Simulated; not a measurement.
# Au_Al in Al2O3 (R-3c), charge 0

Aim: the structure, spin and electronic states of Au_Al in Al2O3 (R-3c) with charge 0. The model is a cell of 80 host atoms with 1 Al taken out and 1 Au put in.

Program: an electronic-structure code. Level of theory: plane-wave PAW DFT, PBEsol; relaxation and single points of a defect supercell. Results are calculated unless marked as measured.

**1. The starting structure**

The cell holds 80 atoms: 31 Al, 1 Au and 48 O. Cell: a = 10.278 Å, b = 10.278 Å, c = 10.278 Å, α = 55.3°, β = 55.3°, γ = 55.3°. It derives from Al2O3 (space group R-3c). Nearest the centre at fractional (0.426, 0.426, 0.426): Au2 at 0.00 Å, O49 at 1.86 Å, O20 at 1.86 Å, O26 at 1.86 Å, O47 at 1.97 Å, O25 at 1.97 Å, O18 at 1.97 Å, Al1 at 2.66 Å.

Known beforehand: the electronic dielectric constant, (3.29, 3.29, 3.26), and the static one, (9.66, 9.66, 11.75), from a response run on this crystal (DFPT, PBEsol) at that run's own cell.

The cell's shortest repeat is 9.5 Å.

Spin is on, and the cell's moment is fixed at 2 μB.

**2. Relaxing the atoms, PBEsol**

Random displacements of about 0.05 Å break the site symmetry at the start, so that the relaxation can reach a distorted minimum if there is one. Forces are taken at one point at (¼, ¼, ¼). The moment is locked at 2 μB to get this spin state; other moments, where tried, are runs of their own.

Input file q0_M2.relax/input.yaml:

```yaml
crystal:
  lattice:
    - [4.77330533, 2.75586912, 8.67524507]
    - [-4.77330533, 2.75586912, 8.67524507]
    - [0.0, -5.51173823, 8.67524507]
  atoms:
    - { symbol: Al, position: [0.3239766, 0.3239766, 0.3239766] }
    - { symbol: Au, position: [0.4260234, 0.4260234, 0.4260234] }
    - { symbol: Al, position: [0.0739766, 0.0739766, 0.0739766] }
    - { symbol: Al, position: [0.1760234, 0.1760234, 0.1760234] }
    - { symbol: O, position: [0.22208415, 0.02791585, 0.375] }
    - { symbol: O, position: [0.47208415, 0.125, 0.27791585] }
    - { symbol: O, position: [0.02791585, 0.375, 0.22208415] }
    - { symbol: O, position: [0.375, 0.22208415, 0.02791585] }
    - { symbol: O, position: [0.125, 0.27791585, 0.47208415] }
    - { symbol: O, position: [0.27791585, 0.47208415, 0.125] }
    - { symbol: Al, position: [0.3239766, 0.3239766, 0.8239766] }
    - { symbol: Al, position: [0.4260234, 0.4260234, 0.9260234] }
    - { symbol: Al, position: [0.0739766, 0.0739766, 0.5739766] }
    - { symbol: Al, position: [0.1760234, 0.1760234, 0.6760234] }
    - { symbol: O, position: [0.22208415, 0.02791585, 0.875] }
    - { symbol: O, position: [0.47208415, 0.125, 0.77791585] }
    - { symbol: O, position: [0.02791585, 0.375, 0.72208415] }
    - { symbol: O, position: [0.375, 0.22208415, 0.52791585] }
    - { symbol: O, position: [0.125, 0.27791585, 0.97208415] }
    - { symbol: O, position: [0.27791585, 0.47208415, 0.625] }
    - { symbol: Al, position: [0.3239766, 0.8239766, 0.3239766] }
    - { symbol: Al, position: [0.4260234, 0.9260234, 0.4260234] }
    - { symbol: Al, position: [0.0739766, 0.5739766, 0.0739766] }
    - { symbol: Al, position: [0.1760234, 0.6760234, 0.1760234] }
    - { symbol: O, position: [0.22208415, 0.52791585, 0.375] }
    - { symbol: O, position: [0.47208415, 0.625, 0.27791585] }
    - { symbol: O, position: [0.02791585, 0.875, 0.22208415] }
    - { symbol: O, position: [0.375, 0.72208415, 0.02791585] }
    - { symbol: O, position: [0.125, 0.77791585, 0.47208415] }
    - { symbol: O, position: [0.27791585, 0.97208415, 0.125] }
    - { symbol: Al, position: [0.3239766, 0.8239766, 0.8239766] }
    - { symbol: Al, position: [0.4260234, 0.9260234, 0.9260234] }
    - { symbol: Al, position: [0.0739766, 0.5739766, 0.5739766] }
    - { symbol: Al, position: [0.1760234, 0.6760234, 0.6760234] }
    - { symbol: O, position: [0.22208415, 0.52791585, 0.875] }
    - { symbol: O, position: [0.47208415, 0.625, 0.77791585] }
    - { symbol: O, position: [0.02791585, 0.875, 0.72208415] }
    - { symbol: O, position: [0.375, 0.72208415, 0.52791585] }
    - { symbol: O, position: [0.125, 0.77791585, 0.97208415] }
    - { symbol: O, position: [0.27791585, 0.97208415, 0.625] }
    - { symbol: Al, position: [0.8239766, 0.3239766, 0.3239766] }
    - { symbol: Al, position: [0.9260234, 0.4260234, 0.4260234] }
    - { symbol: Al, position: [0.5739766, 0.0739766, 0.0739766] }
    - { symbol: Al, position: [0.6760234, 0.1760234, 0.1760234] }
    - { symbol: O, position: [0.72208415, 0.02791585, 0.375] }
    - { symbol: O, position: [0.97208415, 0.125, 0.27791585] }
    - { symbol: O, position: [0.52791585, 0.375, 0.22208415] }
    - { symbol: O, position: [0.875, 0.22208415, 0.02791585] }
    - { symbol: O, position: [0.625, 0.27791585, 0.47208415] }
    - { symbol: O, position: [0.77791585, 0.47208415, 0.125] }
    - { symbol: Al, position: [0.8239766, 0.3239766, 0.8239766] }
    - { symbol: Al, position: [0.9260234, 0.4260234, 0.9260234] }
    - { symbol: Al, position: [0.5739766, 0.0739766, 0.5739766] }
    - { symbol: Al, position: [0.6760234, 0.1760234, 0.6760234] }
    - { symbol: O, position: [0.72208415, 0.02791585, 0.875] }
    - { symbol: O, position: [0.97208415, 0.125, 0.77791585] }
    - { symbol: O, position: [0.52791585, 0.375, 0.72208415] }
    - { symbol: O, position: [0.875, 0.22208415, 0.52791585] }
    - { symbol: O, position: [0.625, 0.27791585, 0.97208415] }
    - { symbol: O, position: [0.77791585, 0.47208415, 0.625] }
    - { symbol: Al, position: [0.8239766, 0.8239766, 0.3239766] }
    - { symbol: Al, position: [0.9260234, 0.9260234, 0.4260234] }
    - { symbol: Al, position: [0.5739766, 0.5739766, 0.0739766] }
    - { symbol: Al, position: [0.6760234, 0.6760234, 0.1760234] }
    - { symbol: O, position: [0.72208415, 0.52791585, 0.375] }
    - { symbol: O, position: [0.97208415, 0.625, 0.27791585] }
    - { symbol: O, position: [0.52791585, 0.875, 0.22208415] }
    - { symbol: O, position: [0.875, 0.72208415, 0.02791585] }
    - { symbol: O, position: [0.625, 0.77791585, 0.47208415] }
    - { symbol: O, position: [0.77791585, 0.97208415, 0.125] }
    - { symbol: Al, position: [0.8239766, 0.8239766, 0.8239766] }
    - { symbol: Al, position: [0.9260234, 0.9260234, 0.9260234] }
    - { symbol: Al, position: [0.5739766, 0.5739766, 0.5739766] }
    - { symbol: Al, position: [0.6760234, 0.6760234, 0.6760234] }
    - { symbol: O, position: [0.72208415, 0.52791585, 0.875] }
    - { symbol: O, position: [0.97208415, 0.625, 0.77791585] }
    - { symbol: O, position: [0.52791585, 0.875, 0.72208415] }
    - { symbol: O, position: [0.875, 0.72208415, 0.52791585] }
    - { symbol: O, position: [0.625, 0.77791585, 0.97208415] }
    - { symbol: O, position: [0.77791585, 0.97208415, 0.625] }
  host:
    repeats: [2, 2, 2]
    atoms:
      - { symbol: Al, position: [0.6479532, 0.6479532, 0.6479532] }
      - { symbol: Al, position: [0.8520468, 0.8520468, 0.8520468] }
      # ... 8 more atoms of the perfect host
basis:
  ecutwfc: 420
  xc_grid: 2
hamiltonian:
  xc: pbesol
  pseudopotentials: { kind: paw, paw: { folder: soft_1 }, xc_functional: pbe }
kpoints:
  mp_grid: { grid: [1, 1, 1], shift: [0.25, 0.25, 0.25] }
magnetization:
  spin_polarized: true
  initial_magnetization: 2
  spin_locking: { lock_magnetization: hard }
scf:
  occupations: { method: fixed }
  max_iter: 60
output:
  forces: true
  charged_corrections:
    epsilon: [3.29, 3.29, 3.26]
    static_epsilon: [9.66, 9.66, 11.75]
    defect_position: [0.426023, 0.426023, 0.426023]
relax:
  f_tol: 0.02
  max_steps: 80
  random_displacement: { amplitude: 0.05, seed: 2353 }
checkpoint:
  write: "../q0_M2.relax.run"
  compress: false
  write_wavefunctions: true
  write_every: 100000
```

Command:

```console
$ dft run input.yaml --threads 4 --pin off --max-ram 7536MiB --backend cpu --events-out ev --progress --plain --runs-dir out
```

Numbers of over 12 decimals in the logs are rounded to 6 here.

Output:

```text
[... repeated set-up lines and file paths are left out, and long positions are rounded to six places ...]
Engine: dft, aarch64-unknown-linux-gnu
Pseudopotentials: kind: paw
Pseudopotential: Al, paw, valence charge 3, recommended cutoff 420 eV (normal), soft_1/Al.paw
Pseudopotential: Au, paw, valence charge 19, recommended cutoff 420 eV (normal), soft_1/Au.paw
Pseudopotential: O, paw, valence charge 6, recommended cutoff 420 eV (normal), soft_1/O.paw
Functional definition: PBEsol
  exchange = pbesol_x
  correlation = pbesol_c
Crystal: 80 atoms, lattice volume = 684.717 Å³
Basis set: ecut = 420 eV, 13355 PW (Γ), exchange–correlation on 144×144×144 points (8 copies of the dense FFT grid, shifted against one another)
Bands: 281, of which v1, the nominal top of the filled ones, is band 200 counted from 1 (199 counted from 0)
Symmetry: 1 space group operations
k-points: 1
Non-local potential: Al, projectors of the file, l = 0: 2, l = 1: 2, l = 2: 1
Non-local potential: Au, projectors of the file, l = 0: 3, l = 1: 2, l = 2: 2, l = 3: 1
Non-local potential: O, projectors of the file, l = 0: 2, l = 1: 2, l = 2: 1
PAW form: soft (Blöchl's): semilocal exchange-correlation on the pseudo side does not see the compensation charge
PAW frozen core: Al, regenerated for the run's functional, and the local potential with it (the file was generated under x = pbe(κ = 0.804, μ = 0.219515), c = pbe(β = 0.066725))
PAW frozen core: Au, regenerated for the run's functional, and the local potential with it (the file was generated under x = pbe(κ = 0.804, μ = 0.219515), c = pbe(β = 0.066725))
PAW frozen core: O, regenerated for the run's functional, and the local potential with it (the file was generated under x = pbe(κ = 0.804, μ = 0.219515), c = pbe(β = 0.066725))
PAW one-centre angular grid: Al, 110 points (default); XC on 64 Gauss nodes
PAW one-centre angular grid: Au, 590 points (default); XC on 64 Gauss nodes
PAW one-centre angular grid: O, 110 points (default); XC on 64 Gauss nodes
Initial density: superposition of atomic densities (chi_scale 0.1, normalization cell, long waves kept (reshape's long-wave potential 0.06 eV rms))
Starting moments: Σ|m| = 2 μB on 80 of 80 sites
Initial wavefunctions: pseudopotential atomic-orbital guess
Functional: x = pbesol(κ = 0.804, μ = 0.123457), c = pbesol(β = 0.046)
SCF iter   1: F=—  HF=-56325.864693 eV  |F-HF|=—  |Δ(HF+E_count)|=         —  Δρ=6.32e-2 (↑5.92e-2 ↓6.32e-2)  dr2=9.37e1  dr2_m=1.20e0  M=2.000 μB ∫|m|=2.035 μB  β_m=0.30  ethr=3.10e-3  ⟨swp⟩=5.0  Hψ=1690  notcnv=0  defer=156
preconditioner: auto → Resta (q_TF=auto, 2.494 Å⁻¹)  ε∞=3.4  [insulator: Δε(μ)=0.342 eV  Ē_g=18.189 eV  n_scr=174 (ndim 8)  ℏωp=28.1 eV  f_vac=0.000  ε∞_Penn≈3.4]
spin=Collinear: Resta preconditioning applied to the charge; magnetization (m = ρ↑ − ρ↓) channel mixes plain (no charge-response kernel on spin).
SCF iter   2: F=—  HF=-56305.976756 eV  |F-HF|=—  |Δ(HF+E_count)|=    1.99e1  Δρ=3.14e-2 (↑2.95e-2 ↓3.14e-2)  dr2=2.33e1  dr2_m=5.46e-1  M=2.000 μB ∫|m|=2.036 μB  β_m=0.43  ethr=3.10e-3  ⟨swp⟩=2.0  Hψ=956  notcnv=0  defer=158
SCF iter   3: F=—  HF=-56299.871133 eV  |F-HF|=—  |Δ(HF+E_count)|=    6.11e0  Δρ=1.28e-2 (↑1.27e-2 ↓1.28e-2)  dr2=2.09e0  dr2_m=7.12e-2  M=2.000 μB ∫|m|=2.054 μB  β_m=0.68  ethr=3.10e-3  ⟨swp⟩=2.0  Hψ=874  notcnv=0  defer=158
SCF iter   4: F=—  HF=-56299.499136 eV  |F-HF|=—  |Δ(HF+E_count)|=   3.72e-1  Δρ=1.72e-3 (↑1.25e-3 ↓1.72e-3)  dr2=4.71e-2  dr2_m=1.02e-3  M=2.000 μB ∫|m|=2.093 μB  β_m=0.66  ethr=5.23e-4  ⟨swp⟩=3.0  Hψ=959  notcnv=0  defer=158
SCF iter   5: F=—  HF=-56299.498011 eV  |F-HF|=—  |Δ(HF+E_count)|=   1.13e-3  Δρ=5.88e-4 (↑5.88e-4 ↓5.27e-4)  dr2=5.28e-3  dr2_m=6.35e-5  M=2.000 μB ∫|m|=2.098 μB  β_m=0.71  ethr=1.18e-5  ⟨swp⟩=3.0  Hψ=819  notcnv=0  defer=158
SCF iter   6: F=—  HF=-56299.500592 eV  |F-HF|=—  |Δ(HF+E_count)|=   2.58e-3  Δρ=1.96e-4 (↑1.74e-4 ↓1.96e-4)  dr2=6.56e-4  dr2_m=1.05e-5  M=2.000 μB ∫|m|=2.100 μB  β_m=0.80  ethr=1.32e-6  ⟨swp⟩=2.0  Hψ=886  notcnv=0  defer=158
SCF iter   7: F=—  HF=-56299.500984 eV  |F-HF|=—  |Δ(HF+E_count)|=   3.92e-4  Δρ=6.61e-5 (↑6.61e-5 ↓6.21e-5)  dr2=9.81e-5  dr2_m=6.80e-7  M=2.000 μB ∫|m|=2.101 μB  β_m=0.78  ethr=1.64e-7  ⟨swp⟩=2.0  Hψ=814  notcnv=0  defer=158
SCF iter   8: F=—  HF=-56299.501000 eV  |F-HF|=—  |Δ(HF+E_count)|=   1.58e-5  Δρ=2.32e-5 (↑2.11e-5 ↓2.32e-5)  dr2=1.23e-5  dr2_m=7.78e-8  M=2.000 μB ∫|m|=2.101 μB  β_m=0.81  ethr=2.45e-8  ⟨swp⟩=2.0  Hψ=813  notcnv=0  defer=158
SCF iter   9: F=-56299.501000 eV  HF=-56299.501002 eV  |F-HF|=1.58e-6  |Δ(HF+E_count)|=   1.69e-6  Δρ=1.08e-5 (↑1.05e-5 ↓1.08e-5)  dr2=2.35e-6  dr2_m=8.42e-9  M=2.000 μB ∫|m|=2.101 μB  ethr=2.50e-9  ⟨swp⟩=3.5  Hψ=1335  notcnv=0
SCF 1 converged in 9 iterations: F = -56299.501000 eV  dr2 = 2.35e-6
  greatest PAW one-centre occupation: 1.000 electrons in one spin orbital (limit 2), on the Au atom at site 1 (counted from 0), in its partial waves of l = 0
relax step   1: F+E_penalty+E_count = -56299.50099994 eV  Δ(F+E_penalty+E_count) = +0.000e0 eV  max|allowed force component| = 6.610e0 eV/Å  Δτ_max = 0.0000 Å  (9 SCF iters, dr2 threshold 1.00e-5 eV, accepted)
[... the SCF cycles and remarks between the steps are left out from here to the last step ...]
relax step   2: F+E_penalty+E_count = -56303.70766403 eV  Δ(F+E_penalty+E_count) = -4.207e0 eV  max|allowed force component| = 1.483e0 eV/Å  Δτ_max = 0.1698 Å  (6 SCF iters, dr2 threshold 1.00e-4 eV, accepted)
relax step   3: F+E_penalty+E_count = -56304.66302373 eV  Δ(F+E_penalty+E_count) = -9.554e-1 eV  max|allowed force component| = 4.748e-1 eV/Å  Δτ_max = 0.1070 Å  (6 SCF iters, dr2 threshold 1.00e-4 eV, accepted)
relax step   4: F+E_penalty+E_count = -56304.70446228 eV  Δ(F+E_penalty+E_count) = -4.144e-2 eV  max|allowed force component| = 2.224e-1 eV/Å  Δτ_max = 0.0513 Å  (5 SCF iters, dr2 threshold 1.41e-5 eV, accepted)
relax step   5: F+E_penalty+E_count = -56304.70656862 eV  Δ(F+E_penalty+E_count) = -2.106e-3 eV  max|allowed force component| = 9.305e-3 eV/Å  Δτ_max = 0.0126 Å  (5 SCF iters, dr2 threshold 5.07e-6 eV, accepted)
iter 1 solved again at ethr=1.08e-10 eV; its pass at ethr=3.10e-3 eV (dr2=4.31e-7 eV) is discarded
SCF iter   1: F=—  HF=-56304.706569 eV  |F-HF|=—  |Δ(HF+E_count)|=         —  Δρ=5.29e-6 (↑5.29e-6 ↓4.85e-6)  dr2=4.32e-7  dr2_m=2.20e-8  M=2.000 μB ∫|m|=2.138 μB  β_m=0.30  ethr=1.08e-10  ⟨swp⟩=1.0  Hψ=1276  notcnv=0  defer=153
SCF iter   2: F=—  HF=-56304.706569 eV  |F-HF|=—  |Δ(HF+E_count)|=   6.74e-8  Δρ=2.76e-6 (↑2.70e-6 ↓2.76e-6)  dr2=1.08e-7  dr2_m=1.52e-8  M=2.000 μB ∫|m|=2.138 μB  β_m=0.43  ethr=1.08e-10  ⟨swp⟩=2.0  Hψ=544  notcnv=0  defer=153
iter 3 did not close the SCF: its close was put off for a magnetic moment that had not settled (scf_convergence_deferred on its scf_iter line)
SCF iter   3: F=-56304.706569 eV  HF=-56304.706569 eV  |F-HF|=3.06e-10  |Δ(HF+E_count)|=  6.40e-10  Δρ=1.31e-6 (↑1.16e-6 ↓1.31e-6)  dr2=2.14e-8  dr2_m=4.42e-9  M=2.000 μB ∫|m|=2.138 μB  β_m=0.71  ethr=2.50e-11  ⟨swp⟩=3.0  Hψ=1220  notcnv=0
SCF iter   4: F=-56304.706569 eV  HF=-56304.706569 eV  |F-HF|=2.04e-9  |Δ(HF+E_count)|=   4.37e-9  Δρ=4.61e-7 (↑2.51e-7 ↓4.61e-7)  dr2=2.74e-9  dr2_m=1.26e-10  M=2.000 μB ∫|m|=2.138 μB  ethr=5.35e-12  ⟨swp⟩=1.0  Hψ=1298  notcnv=0
SCF 6 converged in 4 iterations: F = -56304.706569 eV  dr2 = 2.74e-9
relax step   6: F+E_penalty+E_count = -56304.70656884 eV  Δ(F+E_penalty+E_count) = -2.156e-7 eV  max|allowed force component| = 9.387e-3 eV/Å  Δτ_max = 0.0000 Å  (4 SCF iters, accepted)
NSCF: frozen V_eff on 1 k-points
the band table was solved once a step of the walk had ended and its energy, with any forces and stress, was formed, with the checks that follow a solve (2867 applications of the Hamiltonian). They found nothing against the state; [...]
SCF converged after 4 iterations
Magnetization: 2.0000 μB (201.0000 up, 199.0000 down)
Absolute magnetization: 2.1388 μB (∫|ρ↑−ρ↓|, with the PAW one-centre terms)
Spin contamination: 0.0022 ħ² per cell (⟨S²⟩ above its minimum at these occupations)
Per-site moments (μB) at R_I (Å): [(-0.00113675, 0.767330), (0.787030, 0.850296), (2.1185141800338342e-5, 0.766981), [... 77 left out ...]
Free energy (F): -56304.706569 eV
Harris-Foulkes:  -56304.706569 eV  (|F-HF|=2.04e-9)
Internal energy: -56304.706569 eV  (E = F + TS)
E sigma→0 (E₀):  -56304.706569 eV
Fermi energy:    9.805847 (↑ 9.805847, ↓ 7.894716) eV
--- Per-component energies (eV) ---
  E_band       = 148.996291
  E_kinetic    = 9653.346986
  E_local      = -18853.815143  (includes V_loc(G=0)·N_el)
  E_nonlocal   = 2925.640122
  E_hartree    = 7345.520077
  E_xc         = -4856.833354
  E_vxc        = -5646.151352  (∫ρ·V_xc dr)
  E_paw        = -31314.033251  (= ΣΔE_a)
  E_vpaw       = -2621.103610  (= ΣTr[D̂ρ^β])
  E_aug_tail   = 0.039558  (compensation charges beyond the density's cutoff)
  E_ewald      = -21207.168222
  E_core_change = 2.596658  (= ΣΔE_core)
  E_smearing   = -0.000000  (= −TS)
  E_closure    = -0.000000  (closes the sum)
  Σ components = -56304.706569   (vs F -56304.706569, Δ=0.00e0)
--- Forces (eV/Å), atoms counted from 1 ---
  atom   1  Al     0.00128543     0.00238026    -0.00449126
  atom   2  Au    -0.00008841    -0.00000113    -0.00938748
  [... 15 atoms left out ...]
  atom  18  O     -0.00321419    -0.00218583     0.00123159
  [... 1 atom left out ...]
  atom  20  O     -0.00395402    -0.00290114     0.00206153
  [... 4 atoms left out ...]
  atom  25  O     -0.00130116     0.00275489     0.00136005
  atom  26  O     -0.00038663     0.00769644     0.00450059
  [... 20 atoms left out ...]
  atom  47  O      0.00393988    -0.00225635     0.00129558
  [... 1 atom left out ...]
  atom  49  O      0.00493734    -0.00382840     0.00486555
  [... 3 atoms left out ...]
  atom  53  Al    -0.00115989     0.00278469    -0.00179741
  [... 9 atoms left out ...]
  atom  63  Al    -0.00296747    -0.00420611    -0.00603440
  [... 17 atoms left out ...]
  max |Σ_I F_I| component: 2.53e-5 eV/Å
--- Band table (eV) ---
  k-point 0 ↑: bands = ["-96.6147", "-48.0428", "-48.0427", "-47.9444", [... 273 left out ...] "20.9423", "21.0320", "21.0444", "21.0931"]
  k-point 0 ↓: bands = ["-96.0555", "-47.3756", "-47.3756", "-47.3125", [... 273 left out ...] "20.9581", "21.0432", "21.0505", "21.1065"]
--- Relaxed structure (6 steps of the walk, 6 accepted, 0 SCFs on fresh bases) ---
  F+E_penalty+E_count = -56304.70656884 eV   max|allowed force component| = 9.387e-3 eV/Å
  atoms:
    - { symbol: Al, position: [0.323383, 0.323255, 0.323809] }
    - { symbol: Au, position: [0.428906, 0.428751, 0.429297] }
    [... 15 atoms left out ...]
    - { symbol: O, position: [0.377610, 0.202943, 0.530957] }
    [... 1 atom left out ...]
    - { symbol: O, position: [0.254967, 0.474882, 0.651144] }
    [... 4 atoms left out ...]
    - { symbol: O, position: [0.203098, 0.530404, 0.378009] }
    - { symbol: O, position: [0.475004, 0.650601, 0.255383] }
    [... 20 atoms left out ...]
    - { symbol: O, position: [0.530561, 0.377475, 0.203483] }
    [... 1 atom left out ...]
    - { symbol: O, position: [0.650760, 0.254816, 0.475388] }
    [... 3 atoms left out ...]
    - { symbol: Al, position: [0.577847, 0.068082, 0.576169] }
    [... 9 atoms left out ...]
    - { symbol: Al, position: [0.575794, 0.577717, 0.068628] }
    [... 17 atoms left out ...]
```

Run time: 1.9 min. Hardware: 4 threads of Arm Neoverse V1, shared host; peak memory 2.4 GiB; 7.3 min of CPU time.

Step by step:

| step | energy less that of the first step (eV) | largest force component (eV/Å) |
| --- | --- | --- |
| 1 | 0.0000 | 6.6100 |
| 2 | -4.2067 | 1.4832 |
| 3 | -5.1620 | 0.4748 |
| 4 | -5.2035 | 0.2224 |
| 5 | -5.2056 | 0.0093 |
| 6 | -5.2056 | 0.0094 |

The atoms that moved most (Å, from the sites as typed, ahead of the random displacement, the mean shift of all atoms taken out):

| atom | dx | dy | dz | length |
| --- | --- | --- | --- | --- |
| O49 | 0.233 | -0.008 | 0.051 | 0.238 |
| O20 | -0.124 | -0.197 | 0.051 | 0.238 |
| O26 | -0.109 | 0.205 | 0.051 | 0.238 |
| O18 | 0.103 | -0.060 | -0.118 | 0.168 |
| O47 | 0.000 | 0.119 | -0.118 | 0.168 |
| O25 | -0.103 | -0.059 | -0.118 | 0.168 |
| Au2 | 0.000 | 0.000 | 0.076 | 0.076 |
| Al21 | -0.045 | 0.010 | 0.027 | 0.054 |

The largest force component ends at 0.0094 eV/Å, within the tolerance of 0.02 eV/Å. The energy fell by 5.21 eV, counted from the randomly displaced start.

Neighbours of Au2 at the end:

| atom | distance (Å) |
| --- | --- |
| O26 | 2.061 |
| O49 | 2.061 |
| O20 | 2.061 |
| O47 | 2.182 |
| O25 | 2.182 |
| O18 | 2.183 |
| Al1 | 2.746 |
| Al33 | 2.859 |
| Al53 | 2.859 |
| Al63 | 2.859 |

(Part 1 of 2 ends here.)

[Logs are printed without paths, hosts, clocks, repeated set-up lines and the standing remarks that a program may print on its own settings, such as how far it seeks lower states.]

[Hosts, paths, dates, database ids (printed as entryN), source tags and the programs' standing remarks are cut or masked in the printed files.]

[A defect's name tells the site on which it was built; relaxed atoms can leave that site.]

[For some hosts the program warned that the k-mesh of the response run may be too coarse for force constants and the static dielectric constant; such warnings are not shown here.]
